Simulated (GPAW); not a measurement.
# S K ELNES/XANES of Na2S (Fm-3m) from DFT, part 2 of 3

What does one-electron theory with a core hole give for the S K edge of Na2S (Fm-3m)?

GPAW 26.7.0; X-ray absorption from dipole matrix elements to empty bands, plane-wave PAW PBE.

So far. Step 2 (The field without a hole): The mesh shows a gap of 2.49 eV, so the hole is first treated in a charged cell, without the excited electron. Step 3 (Spectrum without a core hole, S atom 1): Main maxima below 24 eV (height): 2.4 eV (0.97), 5.0 eV (2.08), 11.6 eV (1.68), 14.9 eV (1.28) and 18.6 eV (1.10). A K edge sees empty p states on the absorber.

The database entry behind the starting cell differs from later determinations by our own check (about 0.15 % long), so it need not match the best structure at ambient conditions.

## Step 5: Spectrum with FCH, S atom 1

The holes are 6.5 Å apart. In GPAW the data set carries the hole's charge, so charge=0 means a charged cell and charge=-1 a neutral one. The excited electron is left out and a uniform background balances the charge. After the field has converged, empty bands are computed with the density fixed and the dipole matrix elements are summed.

The input, xas.py:

```python
import numpy as np
from ase import Atoms
from ase.parallel import parprint, paropen
from gpaw import GPAW, PW, FermiDirac, Mixer, MixerDif, setup_paths
from gpaw.test import gen
setup_paths.insert(0, '.')
gen('S', name='fch1s', xcname='PBE', corehole=(1, 0, 1), write_xml=True)
from gpaw.mpi import world
world.barrier()

atoms = Atoms('S4Na8',
    cell=[[0, 0, 6.547],
     [6.547, 0, 0],
     [0, 6.547, 0]],
    scaled_positions=[[0, 0, 0],
     [0, 0.5, 0.5],
     [0.5, 0.5, 0],
     [0.5, 0, 0.5],
     [0.75, 0.75, 0.75],
     [0.75, 0.25, 0.25],
     [0.25, 0.25, 0.75],
     [0.25, 0.75, 0.25],
     [0.25, 0.25, 0.25],
     [0.25, 0.75, 0.75],
     [0.75, 0.75, 0.25],
     [0.75, 0.25, 0.75]],
    pbc=True)
atoms.calc = calc = GPAW(legacy_gpaw=True, mode=PW(500), xc='PBE', setups={0: 'fch1s'},
    kpts={'size': (3, 3, 3), 'gamma': True}, occupations=FermiDirac(0.02),
    charge=0, mixer=Mixer(0.1, 5, 50), maxiter=150,
    convergence={'density': 0.0001}, txt='scf.txt')
energy = atoms.get_potential_energy() + calc.get_reference_energy()
ef = calc.get_fermi_level()
out = dict(energy=energy, fermi=ef, forces=atoms.get_forces().tolist())
parprint(f'all-electron energy {energy:.4f} eV, Fermi level {ef:.4f} eV')
ev = np.array([[calc.get_eigenvalues(k, s) for k in range(len(calc.get_ibz_k_points()))] for s in range(calc.get_number_of_spins())])
out['homo'], out['lumo'], out['counts'] = ev[ev < ef].max(), ev[ev > ef].min(), sorted(set((ev < ef).sum((0, 2)).tolist()))
out['filled'] = (ev[:, 0] < ef).sum(1).tolist()

from ase.units import Ha
from gpaw.xas import dipole_matrix_elements
nb = int(calc.get_number_of_electrons() / 2) + 169
top, nb = nb, nb + 8 + nb // 12
nscf = calc.fixed_density(kpts={'size': (4, 4, 4), 'gamma': True}, nbands=nb,
    convergence={'bands': top, 'eigenstates': 1e-5}, maxiter=60, txt='nscf.txt')
cell = atoms.cell.array
ops = [cell.T @ U.T @ np.linalg.inv(cell.T) for U in nscf.wfs.kd.symmetry.op_scc]
filled = [40]  # bands filled in the ground state, by spin
E = np.arange(-6, 34, 0.1)
fwhm = np.interp(E, [4, 25], [0.9, 3.5])
Y, X, zero, highest = 0, 0, 1e9, 1e9
for spin in range(nscf.get_number_of_spins()):
    wfs = nscf.wfs
    A = dipole_matrix_elements(wfs.setups[0])
    eps = np.zeros((wfs.kd.nibzkpts, nb))
    d = np.zeros((3, A.shape[1], wfs.kd.nibzkpts, nb), complex)
    for kpt in wfs.kpt_u:
        if kpt.s == spin and 0 in kpt.P_ani:
            eps[kpt.k] = kpt.eps_n * Ha
            d[:, :, kpt.k] = (kpt.weight * wfs.nspins / 2) ** 0.5 * np.inner(A, kpt.P_ani[0])
    world.sum(eps)
    world.sum(d)
    T = np.einsum('amkn,bmkn->abkn', d, d.conj()).real
    T = sum(np.einsum('ai,ijkn,bj->abkn', R, T, R) for R in ops) / len(ops)
    empty = np.ones_like(eps, bool) & (np.arange(nb) >= filled[spin])
    zero, highest = min(zero, eps[empty].min()), min(highest, eps[:, top - 1].min())
    lines = [(eps, T, empty)] if spin == 0 else lines + [(eps, T, empty)]
for eps, T, empty in lines:
    f = np.einsum('aakn->akn', T).reshape(3, -1)
    x = eps.ravel() - zero
    w = np.interp(x, E, fwhm) / 2.35482
    g = np.exp(-0.5 * ((E[:, None] - x) / w) ** 2) / (w * (2 * np.pi) ** 0.5)
    Y = Y + (f * empty.ravel()) @ g.T
    X = X + (f * ~empty.ravel()) @ g.T
out.update(E=E.round(2).tolist(), xas=Y.tolist(), xes=X.tolist(), zero=zero, valid=highest - zero, nk=len(eps), nb=nb)
for i in range(0, len(E), 10):
    parprint(f'{E[i]:7.2f}', *(f'{v:10.3e}' for v in Y[:, i]))
import json
with paropen('out.json', 'w') as f:
    json.dump(out, f)
```

Run with:

```console
OMP_NUM_THREADS=1 mpirun -n 4 gpaw python xas.py
```

Numbers of over 12 decimals in the logs are rounded to 6 here.

The log of the run:

```text
Input parameters:
  convergence: {density: 0.0001}
  kpts: {gamma: True,
         size: (3, 3, 3)}
  maxiter: 150
  mixer: {backend: pulay,
          beta: 0.1,
          method: separate,
          nmaxold: 5,
          weight: 50}
  mode: {ecut: 500.0,
         name: pw}
  occupations: {fixmagmom: False,
                name: fermi-dirac,
                width: 0.02}
  setups: {0: fch1s}
  xc: PBE

Initialize ...

[... PAW data sets ...]

Reference energy: -76285.217742  # eV

Spin-paired calculation

[... convergence settings ...]
Symmetries present (total): 48
  [... symmetry matrices ...]

27 k-points: 3 x 3 x 3 Monkhorst-Pack grid
4 k-points in the irreducible part of the Brillouin zone
       k-points in crystal coordinates                weights
   0:     0.00000000    0.00000000    0.00000000          1/27
   1:     0.33333333    0.00000000    0.00000000          6/27
   2:     0.33333333    0.33333333    0.00000000         12/27
   3:     0.33333333    0.33333333    0.33333333          8/27

Wave functions: Plane wave expansion
  Cutoff energy: 500.000 eV
  Number of coefficients (min, max): 7100, 7151
  Pulay-stress correction: 0.000000 eV/Ang^3 (de/decut=0.000000)
  Using FFTW library
  Wavefunction extrapolation:
    Improved wavefunction reuse through dual PAW basis

Occupation numbers: Fermi-Dirac:
  width: 0.0200  # eV

Eigensolver
   Davidson(niter=2)

Densities:
  Coarse grid: 35*35*35 grid
  Fine grid: 70*70*70 grid
  Total Charge: 1.000000

Density mixing:
  Method: separate
  Backend: pulay
  Linear mixing parameter: 0.1
  old densities: 5
  Width of damping distribution: 1.1
  Damping of long wavelength oscillations: 50

[... Hamiltonian set-up ...]
Number of atoms: 12
Number of atomic orbitals: 72
Number of bands in calculation: 52
Number of valence electrons: 80
Bands to converge: occupied

... initialized

Initializing position-dependent things.

Density initialized from atomic densities
Creating initial wave functions:
  52 bands from LCAO basis set

              Na      Na
            Na      Na

         S
              NS      Na
            Na      Na

                 S
       S

Atomic positions and initial magnetic moments

Positions:
   0 S      0.000000    0.000000    0.000000    ( 0.0000,  0.0000,  0.0000)
   1 S      3.273500    3.273500    0.000000    ( 0.0000,  0.0000,  0.0000)
   2 S      3.273500    0.000000    3.273500    ( 0.0000,  0.0000,  0.0000)
   3 S      0.000000    3.273500    3.273500    ( 0.0000,  0.0000,  0.0000)
   4 Na     4.910250    4.910250    4.910250    ( 0.0000,  0.0000,  0.0000)
   5 Na     1.636750    1.636750    4.910250    ( 0.0000,  0.0000,  0.0000)
   6 Na     1.636750    4.910250    1.636750    ( 0.0000,  0.0000,  0.0000)
   7 Na     4.910250    1.636750    1.636750    ( 0.0000,  0.0000,  0.0000)
   8 Na     1.636750    1.636750    1.636750    ( 0.0000,  0.0000,  0.0000)
   9 Na     4.910250    4.910250    1.636750    ( 0.0000,  0.0000,  0.0000)
  10 Na     4.910250    1.636750    4.910250    ( 0.0000,  0.0000,  0.0000)
  11 Na     1.636750    4.910250    4.910250    ( 0.0000,  0.0000,  0.0000)

Unit cell:
           periodic     x           y           z      points  spacing
  1. axis:    yes    0.000000    0.000000    6.547000    35     0.1871
  2. axis:    yes    6.547000    0.000000    0.000000    35     0.1871
  3. axis:    yes    0.000000    6.547000    0.000000    35     0.1871

  Lengths:   6.547000   6.547000   6.547000
  Angles:   90.000000  90.000000  90.000000

Effective grid spacing dv^(1/3) = 0.1871

iter:   1   -56.826910
iter:   2   -55.946322   -1.65  -1.16
iter:   3   -54.422549   -1.65  -1.22
iter:   4   -54.388956   -2.62  -1.46
iter:   5   -54.421836c  -2.71  -1.62
iter:   6   -54.415808c  -3.53  -2.45
iter:   7   -54.412873c  -3.82  -2.65
iter:   8   -54.411362c  -4.15  -2.60
iter:   9   -54.411284c  -4.66  -2.94
iter:  10   -54.411272c  -5.57  -3.51
iter:  11   -54.411268c  -6.50  -3.63
iter:  12   -54.411268c  -6.69  -3.85
iter:  13   -54.411270c  -7.79c -4.02c

Converged after 13 iterations.

Dipole moment: (0.000000, -0.000000, -0.000000) |e|*Ang

Energy contributions relative to reference atoms: (reference = -76285.217742)

Kinetic:        +45.411341
Potential:      -55.445256
External:        +0.000000
XC:             -44.106054
Entropy (-ST):   -0.000000
Local:           -0.271301
SIC:             +0.000000
--------------------------
Free energy:    -54.411270
Extrapolated:   -54.411270

Showing only first 2 kpts
 Kpt  Band  Eigenvalues  Occupancy
  0    38      0.51541    2.00000
  0    39      0.51541    2.00000
  0    40      2.66588    0.00000
  0    41      4.20665    0.00000

  1    38      0.43333    2.00000
  1    39      0.43333    2.00000
  1    40      3.54781    0.00000
[...]
Fermi level: 1.03991

Gap: 2.136 eV
Transition (v -> c):
  (s=0, k=2, n=39, [0.33, 0.33, 0.00]) -> (s=0, k=0, n=40, [0.00, 0.00, 0.00])
Direct/indirect transitions are different
Direct gap: 2.150 eV
Transition at: (s=0, k=0, n=39, [0.00, 0.00, 0.00])

Forces in eV/Ang:
  0 S     0.00000   -0.00000   -0.00000
  1 S     0.00000    0.00000    0.00000
  2 S     0.00000    0.00000    0.00000
  3 S     0.00000    0.00000    0.00000
  4 Na   -0.26953   -0.26953   -0.26953
  5 Na    0.26953    0.26953   -0.26953
  6 Na    0.26953   -0.26953    0.26953
  7 Na   -0.26953    0.26953    0.26953
  8 Na    0.26953    0.26953    0.26953
  9 Na   -0.26953   -0.26953    0.26953
 10 Na   -0.26953    0.26953   -0.26953
 11 Na    0.26953   -0.26953   -0.26953
Scalar-relativistic atomic PBE calculation for S (Sulfur, Z=16)
Core hole in 1s state (1s occupation: 1.0)
450 radial gridpoints.
|------------------------------------------------|
|------------------------------------------------|
[... the atom generator's iteration count ...]

Energy contributions:
-------------------------
Kinetic:     +308.185547
XC:           -20.950884
Potential:   -594.586668
-------------------------
Total:       -307.352006

state      eigenvalue         ekin         rmax
-----------------------------------------------
1s^1.0 :   -94.934283   126.064227        0.062
2s^2.0 :    -9.388817    20.721762        0.372
2p^6.0 :    -7.534702    20.423216        0.303
3s^2.0 :    -1.143740     3.483173        1.293
3p^4.0 :    -0.718992     2.793039        1.390
-----------------------------------------------
(units: Bohr and Hartree)

Generating PAW setup
Kinetic energy of the core from tauc = 290.824512
Cutoffs:
rc(s)=1.840
rc(p)=1.850
rc(d)=1.700
rc(vbar)=1.720
rc(comp)=1.430
rc(nct)=1.850

Kinetic energy of the core states: 290.047046
Charge: 1.0
Core electrons: 9.0
Valence electrons: 6.0
Pseudo-core charge: 0.024184
Shape function alpha=4.890
Pseudo-electron charge 6.375793
state    eigenvalue         norm
--------------------------------
3s(2) :    -1.143740     1.241181
*s    :    -0.143740
3p(4) :    -0.718992     0.967312
*p    :     0.281008
*d    :     0.000000
--------------------------------

Diagonalizing with gridspacing h=0.050

state   all-electron     PAW
-------------------------------
3s:      -1.143740    -1.144551
3p:      -0.718992    -0.719674
*d:                   -0.150764
*f:                   -0.016520
-------------------------------
all-electron energy -76339.6290 eV, Fermi level 1.0399 eV
[...]
31.00  2.678e-06  2.678e-06  2.678e-06
  32.00  2.521e-06  2.521e-06  2.521e-06
  33.00  2.405e-06  2.405e-06  2.405e-06
```

Wall time 2.2 min (4 MPI ranks of Arm Neoverse V2, shared host); peak memory 0.39 GiB.

The S K spectrum, S atom 1, full core hole (charged cell) (energy from the lowest empty level; intensity scaled to a mean of 1 over the first 20 eV):

```csv
E (eV),intensity
-2.0,0.00
-1.5,0.00
-1.0,0.00
-0.5,0.00
0.0,0.01
0.5,0.07
1.0,0.18
1.5,0.46
2.0,0.84
2.5,0.85
3.0,0.85
3.5,1.28
4.0,1.86
4.5,2.12
5.0,1.87
5.5,1.18
6.0,0.59
6.5,0.42
7.0,0.47
7.5,0.52
8.0,0.58
8.5,0.72
9.0,0.95
9.5,1.31
10.0,1.65
10.5,1.73
11.0,1.55
11.5,1.27
12.0,1.05
12.5,0.95
13.0,0.94
13.5,0.99
14.0,1.10
14.5,1.21
15.0,1.23
15.5,1.15
16.0,1.02
16.5,0.94
17.0,0.91
17.5,0.91
18.0,0.92
18.5,0.92
19.0,0.93
19.5,0.93
20.0,0.90
20.5,0.85
21.0,0.78
21.5,0.72
22.0,0.66
22.5,0.60
23.0,0.55
23.5,0.50
24.0,0.46
24.5,0.43
25.0,0.43
25.5,0.44
26.0,0.49
26.5,0.56
27.0,0.65
27.5,0.74
28.0,0.83
28.5,0.91
29.0,0.97
29.5,1.03
30.0,1.07
30.5,1.09
31.0,1.08
31.5,1.05
32.0,1.02
```

Main maxima below 24 eV (height): 2.2 eV (0.89), 4.6 eV (2.12), 10.4 eV (1.74) and 14.8 eV (1.24). 

The hole costs E(hole) − E(ground) = 2479.70 eV, and the lowest empty level of the hole cell on the spectrum's mesh lies at 2.67 eV, which puts the zero at 2482.37 eV. One term is added: -16.94 eV, since the hole is spin-paired here and a spin-polarised one costs that much less in the free atom (computed apart). The photon energy is then 2465.43 eV. The functional and the charged cell's background leave an error of a few eV in such absolute values.

## Step 6: Excitation energy, S atom 1

With the excited electron kept in the cell the system stays neutral, and the energy difference is an excitation energy by itself. In a small cell that electron takes up a good share of the lowest empty band, or all of one, which shifts the value from the true onset.

Changed against the first core-hole run: core hole to XCH, with the smearing that suits a partly filled band.

The input, scf.py:

```python
import numpy as np
from ase import Atoms
from ase.parallel import parprint, paropen
from gpaw import GPAW, PW, FermiDirac, Mixer, MixerDif, setup_paths
from gpaw.test import gen
setup_paths.insert(0, '.')
gen('S', name='fch1s', xcname='PBE', corehole=(1, 0, 1), write_xml=True)
from gpaw.mpi import world
world.barrier()

atoms = Atoms('S4Na8',
    cell=[[0, 0, 6.547],
     [6.547, 0, 0],
     [0, 6.547, 0]],
    scaled_positions=[[0, 0, 0],
     [0, 0.5, 0.5],
     [0.5, 0.5, 0],
     [0.5, 0, 0.5],
     [0.75, 0.75, 0.75],
     [0.75, 0.25, 0.25],
     [0.25, 0.25, 0.75],
     [0.25, 0.75, 0.25],
     [0.25, 0.25, 0.25],
     [0.25, 0.75, 0.75],
     [0.75, 0.75, 0.25],
     [0.75, 0.25, 0.75]],
    pbc=True)
atoms.calc = calc = GPAW(legacy_gpaw=True, mode=PW(500), xc='PBE', setups={0: 'fch1s'},
    kpts={'size': (3, 3, 3), 'gamma': True}, occupations=FermiDirac(0.04),
    charge=-1, mixer=Mixer(0.1, 5, 50), maxiter=150,
    convergence={'density': 0.0001}, txt='scf.txt')
energy = atoms.get_potential_energy() + calc.get_reference_energy()
ef = calc.get_fermi_level()
out = dict(energy=energy, fermi=ef, forces=atoms.get_forces().tolist())
parprint(f'all-electron energy {energy:.4f} eV, Fermi level {ef:.4f} eV')
ev = np.array([[calc.get_eigenvalues(k, s) for k in range(len(calc.get_ibz_k_points()))] for s in range(calc.get_number_of_spins())])
out['homo'], out['lumo'], out['counts'] = ev[ev < ef].max(), ev[ev > ef].min(), sorted(set((ev < ef).sum((0, 2)).tolist()))
out['filled'] = (ev[:, 0] < ef).sum(1).tolist()
import json
with paropen('out.json', 'w') as f:
    json.dump(out, f)
```

Run with:

```console
OMP_NUM_THREADS=1 mpirun -n 4 gpaw python scf.py
```

The log of the run:

```text
Input parameters:
  charge: -1
  convergence: {density: 0.0001}
  kpts: {gamma: True,
         size: (3, 3, 3)}
  maxiter: 150
  mixer: {backend: pulay,
          beta: 0.1,
          method: separate,
          nmaxold: 5,
          weight: 50}
  mode: {ecut: 500.0,
         name: pw}
  occupations: {fixmagmom: False,
                name: fermi-dirac,
                width: 0.04}
  setups: {0: fch1s}
  xc: PBE

[...]
--------------------------------
3s(2) :    -1.143740     1.241181
*s    :    -0.143740
3p(4) :    -0.718992     0.967312
*p    :     0.281008
*d    :     0.000000
--------------------------------

Diagonalizing with gridspacing h=0.050

state   all-electron     PAW
-------------------------------
3s:      -1.143740    -1.144551
3p:      -0.718992    -0.719674
*d:                   -0.150764
*f:                   -0.016520
-------------------------------
all-electron energy -76336.0191 eV, Fermi level 3.8790 eV
[key lines of the parts left out:]
Converged after 15 iterations.
Dipole moment: (0.000000, 0.000000, 0.000000) |e|*Ang
Free energy:    -50.815786
Fermi level: 3.87904
```

Wall time 14 s (4 MPI ranks); peak memory 0.28 GiB.

The total-energy difference is 2483.31 eV. With the free-atom term of -16.94 eV for this edge, the photon energy is 2466.37 eV.

## Step 7: Reference energy of the cell

The cell and mesh change for the next run, so it gets a reference energy of its own.

The input, scf.py:

```python
import numpy as np
from ase import Atoms
from ase.parallel import parprint, paropen
from gpaw import GPAW, PW, FermiDirac, Mixer, MixerDif, setup_paths
from gpaw.test import gen
setup_paths.insert(0, '.')
gen('S', name='nch1s', xcname='PBE', corehole=(1, 0, 0), write_xml=True)
from gpaw.mpi import world
world.barrier()

atoms = Atoms('SNa2',
    cell=[[0, 3.2735, 3.2735],
     [3.2735, 0, 3.2735],
     [3.2735, 3.2735, 0]],
    scaled_positions=[[0, 0, 0],
     [0.75, 0.75, 0.75],
     [0.25, 0.25, 0.25]],
    pbc=True)
atoms.calc = calc = GPAW(legacy_gpaw=True, mode=PW(500), xc='PBE', setups={0: 'nch1s'},
    kpts={'size': (5, 5, 5), 'gamma': True}, occupations=FermiDirac(0.02),
    charge=0, mixer=Mixer(0.1, 5, 50), maxiter=150,
    convergence={'density': 0.0001}, txt='scf.txt')
energy = atoms.get_potential_energy() + calc.get_reference_energy()
ef = calc.get_fermi_level()
out = dict(energy=energy, fermi=ef, forces=atoms.get_forces().tolist())
parprint(f'all-electron energy {energy:.4f} eV, Fermi level {ef:.4f} eV')
ev = np.array([[calc.get_eigenvalues(k, s) for k in range(len(calc.get_ibz_k_points()))] for s in range(calc.get_number_of_spins())])
out['homo'], out['lumo'], out['counts'] = ev[ev < ef].max(), ev[ev > ef].min(), sorted(set((ev < ef).sum((0, 2)).tolist()))
out['filled'] = (ev[:, 0] < ef).sum(1).tolist()
import json
with paropen('out.json', 'w') as f:
    json.dump(out, f)
```

The log of the run:

```text
Input parameters:
  convergence: {density: 0.0001}
  kpts: {gamma: True,
         size: (5, 5, 5)}
  maxiter: 150
  mixer: {backend: pulay,
          beta: 0.1,
          method: separate,
          nmaxold: 5,
          weight: 50}
  mode: {ecut: 500.0,
         name: pw}
  occupations: {fixmagmom: False,
                name: fermi-dirac,
                width: 0.02}
  setups: {0: nch1s}
  xc: PBE

Initialize ...

[...]
--------------------------------
3s(2) :    -0.634076     1.192540
*s    :     0.365924
3p(4) :    -0.257545     0.999977
*p    :     0.742455
*d    :     0.000000
--------------------------------

Diagonalizing with gridspacing h=0.050

state   all-electron     PAW
-------------------------------
3s:      -0.634076    -0.634693
3p:      -0.257545    -0.257957
*d:                    0.042231
*f:                    0.074234
-------------------------------
all-electron energy -19704.8319 eV, Fermi level 0.6905 eV
[key lines of the parts left out:]
Converged after 11 iterations.
Dipole moment: (-0.000000, -0.000000, -0.000000) |e|*Ang
Free energy:     -9.990709
Fermi level: 0.69055
```

It took 4.2 s on 4 MPI ranks; peak memory 0.16 GiB.

Reference energy: -19704.832 eV with the cores included.

(Continued in part 3 of 3.)

[Banner, clock and machine lines of the logs are left out without a mark of their own.]

[Logs are printed without paths, hosts, clocks, repeated set-up lines and the standing remarks that a program may print on its own settings, such as how far it seeks lower states.]

[Hosts, paths, dates, database ids (printed as entryN), source tags and the programs' standing remarks are cut or masked in the printed files.]

[Lists of maxima count a maximum above −3 eV only where it reaches 4 % of the highest in the window and stands out from its surroundings by 2 % of it (1.5 % where it reaches 55 %); shoulders and weaker maxima are passed over, and of the rest the first, up to two pre-edge ones and the few strongest are named.]
